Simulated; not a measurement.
# Cl_O in SiO2 (P3_221), charge +1, part 2 of 2

How does the lattice of SiO2 (P3_221) respond to Cl_O at charge +1, and which states lie at the filling edge? The model is a cell of 432 host atoms with 1 O taken out and 1 Cl put in.

Plane-wave PAW DFT, PBE; relaxation and single points of a defect supercell at fixed charge in a uniform background.

So far: Starting point; The atoms on their starting sites, PBE; Geometry.

**3. Geometry (continued)**

Level of this step: plane-wave PAW DFT, PBE; relaxation of all atoms of a supercell at fixed charge in a uniform background.

The steps of the relaxation:

```
step  energy less that of the first step (eV)  largest force component (eV/Å)
   1                                   0.0000                         18.8189
   2                                 -16.0661                          7.4450
   3                                 -24.5358                          1.6760
   4                                 -26.0081                          0.4887
   5                                 -26.2712                          0.2618
   6                                 -26.2899                          0.1606
   7                                 -26.2920                          0.0761
   8                                 -26.2937                          0.0671
   9                                 -26.2947                          0.0603
  10                                 -26.2966                          0.0113
  11                                 -26.2966                          0.0114
```

The atoms that moved most (Å, from the sites as typed, ahead of the random displacement):

| atom | dx | dy | dz | length |
| --- | --- | --- | --- | --- |
| Cl150 | 0.409 | 0.328 | 0.044 | 0.526 |
| Si144 | -0.242 | 0.185 | -0.239 | 0.387 |
| Si60 | 0.092 | -0.307 | 0.139 | 0.349 |
| O162 | -0.236 | 0.116 | -0.227 | 0.347 |
| O78 | 0.072 | -0.313 | 0.101 | 0.337 |
| O80 | 0.194 | -0.102 | 0.176 | 0.281 |
| Si57 | 0.145 | -0.128 | 0.121 | 0.228 |
| O373 | -0.016 | 0.197 | -0.099 | 0.220 |

The largest force component ends at 0.0114 eV/Å, within the tolerance of 0.02 eV/Å. The energy fell by 26.30 eV, counted from the randomly displaced start.

Neighbours of Cl150 at the end:

```csv
atom,distance (Å)
Si60,2.176
Si144,2.202
O78,2.784
O162,2.865
O156,2.944
O47,3.010
O71,3.050
O146,3.087
O370,3.133
```

**4. Levels and charges at this geometry**

The energy is taken again at one point at (¼, ¼, ¼), on the same structure. This run also reports how far each state near the gap is spread.

The sampling is now one point at (¼, ¼, ¼).

qp1.quarter/input.yaml reads:

```yaml
crystal:
  checkpoint: "../qp1.relax.run"
  host: checkpoint
total_charge: 1
basis:
  ecutwfc: 420
  xc_grid: 2
hamiltonian:
  xc: pbe
kpoints:
  mp_grid: { grid: [1, 1, 1], shift: [0.25, 0.25, 0.25] }
scf:
  occupations: { method: fixed }
  max_iter: 60
output:
  forces: true
  charged_corrections:
    epsilon: [2.45, 2.45, 2.48]
    static_epsilon: [4.56, 4.56, 4.79]
    defect_position: [0.407061, 0.52067, 0.470288]
  eigenvalues: true
  eigenstates: { localisation: true }
checkpoint:
  read: "../qp1.relax.run"
  write: "../qp1.quarter.run"
  compress: false
  write_wavefunctions: false
  write_every: 100000
```

Started as:

```
> dft run input.yaml --threads 32 --pin off --max-ram 131891MiB --backend cuda --events-out ev --progress --plain --runs-dir out
```

Numbers of over 12 decimals in the logs are rounded to 6 here.

The log of the run:

```text
[...]
crystal.checkpoint: the structure is that of <dir>, a `relax` run, at its step 11: its result, under pbe at a charge of 1 e; 432 atoms read, 0 with a starting moment; crystal.structure_sha256 for this input is
[...]
GPU FFT provider: cuFFT
GPU libraries: cuBLAS 13.8.1, cuFFT 12.4.0, cuSOLVER 12.3.2
[...]
Crystal: 432 atoms, lattice volume = 5768.046 Å³
Basis set: ecut = 420 eV, 112723 PW (Γ), exchange–correlation on 240×240×300 points (8 copies of the dense FFT grid, shifted against one another)
Bands: 1584, of which v1, the nominal top of the filled ones, is band 1152 counted from 1 (1151 counted from 0)
Symmetry: 1 space group operations
[...]
k-points: 1
[...]
GPU buffer pool allocated for 2160000 grid points (all kernels)
[...]
GPU projectors: on the FFT box's points about the atoms, with room for 2841555 of them (8 bands a pass); [...]
[...]
SCF iter   3: F=-255981.954286 eV  HF=-255981.954286 eV  |Δ(HF+E_count)|=   4.61e-6  Δρ=1.04e-6  dr2=3.09e-8  Hψ=9915
SCF 1 converged in 3 iterations: F = -255981.954286 eV  dr2 = 3.09e-8
[...]
SCF converged after 3 iterations
Free energy (F): -255981.954286 eV
[...]
Internal energy: -255981.954286 eV  (E = F + TS)
E sigma→0 (E₀):  -255981.954286 eV
Fermi energy:    2.069476 eV
[...]
--- Forces (eV/Å), atoms counted from 1 ---
  atom   1  Si     0.00067409    -0.00074583    -0.00249087
  atom   2  Si     0.00090608    -0.00068951    -0.00391352
  [... 4 atoms left out ...]
  [... 426 more lines of this table ...]
  max |Σ_I F_I| component: 1.05e-5 eV/Å
[...]
--- Band table (eV) ---
[...]
```

Run time: 17 s. Hardware: 1 × NVIDIA GB200 with 32 threads of Arm Neoverse V2, shared host; peak memory 5.1 GiB; 4.7 min of CPU time.

Under PBE at one point at (¼, ¼, ¼) the largest force component on this structure is 0.01 eV/Å.

States next to the filling edge at the first k-point, on the run's own zero (eigenstates.tsv). The participation number counts the atoms that a state is spread over, of 432; bands count from 0.

| spin | band | energy (eV) | occupation | participation | largest share on | share |
| --- | --- | --- | --- | --- | --- | --- |
| both | 1146 | 2.055 | 2.00 | 141.7 | O202 | 0.02 |
| both | 1147 | 2.057 | 2.00 | 102.3 | O341 | 0.03 |
| both | 1148 | 2.061 | 2.00 | 115.4 | O420 | 0.03 |
| both | 1149 | 2.063 | 2.00 | 121.1 | O426 | 0.02 |
| both | 1150 | 2.065 | 2.00 | 123.7 | O418 | 0.02 |
| both | 1151 | 2.070 | 2.00 | 107.5 | O312 | 0.03 |
| both | 1152 | 7.638 | 0.00 | 18.0 | Cl150 | 0.13 |
| both | 1153 | 8.054 | 0.00 | 139.6 | Cl150 | 0.05 |
| both | 1154 | 8.163 | 0.00 | 31.6 | Cl150 | 0.12 |
| both | 1155 | 8.280 | 0.00 | 286.8 | O178 | 0.01 |
| both | 1156 | 8.323 | 0.00 | 54.0 | Cl150 | 0.09 |

Under PBE at one point at (¼, ¼, ¼), the highest filled state is spread over 108 of 432 atoms, and the lowest empty one, 5.57 eV above it, is spread over 18 of 432 atoms.

From the caveats of place-levels on the PBE run of this state at one point at (¼, ¼, ¼), each cut to its opening words:

- charge +1: how wide its charge is, is not read beside other atoms or cores, and a band state would take no correction

**5. Results**

| Quantity | Value |
| --- | --- |
| charge | +1 |
| total moment | none, the run has no spin polarisation |
| energy gained in the first finished relaxation of this state as set up | 26.30 eV, from the randomly displaced start |
| largest displacement from the ideal sites | 0.53 Å |
| neighbours of Cl150 | Si 2.18, Si 2.20, O 2.78, O 2.86, O 2.94, O 3.01, O 3.05 Å |
| correction by place-levels, image charge and alignment (PBE) | 0.25 eV |
| move of Cl150 off its site | 0.53 Å |
| highest filled state at the first k-point | spread over 108 of 432 atoms |
| lowest empty state at the first k-point | 5.57 eV above it, spread over 18 of 432 atoms |

What this shows: At charge +1 the cell relaxes by 26.30 eV from its start (a figure that depends in part on that start) in its first finished relaxation; after the last one (PBE) atoms stand up to 0.53 Å from the ideal sites; at the first k-point the highest filled state is spread over 108 of 432 atoms and the lowest empty one lies 5.57 eV above it. place-levels (PBE) holds charge +1 at 0 μB, and puts (+1/0) at 4.39 eV above the valence top, with a gap of 5.68 eV. Counted from the ideal sites, the relaxation gains 9.44 eV. Under PBE, the energy fell by 26.297 eV from the randomly displaced start; against the sites as typed, Cl150 ends farthest off, by 0.53 Å. Keep in mind: one k-point off the zone centre stands for the whole zone; PBE makes the gap too small and tends to spread out bound carriers.

[Logs are printed without paths, hosts, clocks, repeated set-up lines and the standing remarks that a program may print on its own settings, such as how far it seeks lower states.]

[Hosts, paths, dates, database ids (printed as entryN), source tags and the programs' standing remarks are cut or masked in the printed files.]

[A defect's name tells the site on which it was built; relaxed atoms can leave that site.]

[For some hosts the program warned that the k-mesh of the response run may be too coarse for force constants and the static dielectric constant; such warnings are not shown here.]
